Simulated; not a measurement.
In doubt: masses and optical values from hybrid runs of this build are listed as unsure (in some of the runs), which bears on the screening that GW takes from such a start.

Two G0W0 runs on Cs2SnI6 (Fm-3m).

```xyz
9
Lattice="0.0000 5.8138 5.8138 5.8138 0.0000 5.8138 5.8138 5.8138 0.0000" Properties=species:S:1:pos:R:3 pbc="T T T"
Cs    2.9069    2.9069    2.9069
Cs    8.7207    8.7207    8.7207
Sn    0.0000    0.0000    0.0000
I     2.8529    5.8138    5.8138
I     5.8138    2.8529    5.8138
I     8.7747    5.8138    5.8138
I     5.8138    8.7747    5.8138
I     5.8138    5.8138    2.8529
I     5.8138    5.8138    8.7747
```

The cell and positions come from the Crystallography Open Database and are kept as given unless a step says otherwise. Spin-orbit coupling is left out unless a run names it. PAW set soft_2, made with PBE.

The first (start PBE, 2×2×2 mesh, 1029 empty bands, screening to 110 eV; 1 × NVIDIA H100 80GB HBM3 (shared by 3 runs) with 3 threads of AMD EPYC 7R13 (Zen 3), shared host) gave, on its mesh: starting gap 0.14 eV, G0W0 gap 0.96 eV, RPA ε∞ (mean) 11.53, 10 s.

The second gave: starting gap 1.61 eV, G0W0 gap 2.05 eV, RPA ε∞ (mean) 3.86, 69 s.

What was changed in the input? Choose among start, files, mesh, bands and cutoff, frequency model or another key.

Changed: start from PBE to PBE0. A jump of this size in the start, with ε∞ moving the other way, marks another functional. Other changes could give like numbers; this is the one that was made.

Limits: not at the basis limit; no spin-orbit coupling; coarse k mesh.

[Paths, hosts, dates, memory and timing lines, banners, echoed tables and standing remarks are left out of the program output.]

[Logs are printed without paths, hosts, clocks, repeated set-up lines and the standing remarks that a program may print on its own settings, such as how far it seeks lower states.]

[Runs of the session that timed out or met a known fault of the program may be left out.]

[Cells called generated may have been cut or substituted from an entry of the Crystallography Open Database or the Materials Project.]

[Hosts, paths, dates, database ids (printed as entryN), source tags and the programs' standing remarks are cut or masked in the printed files.]
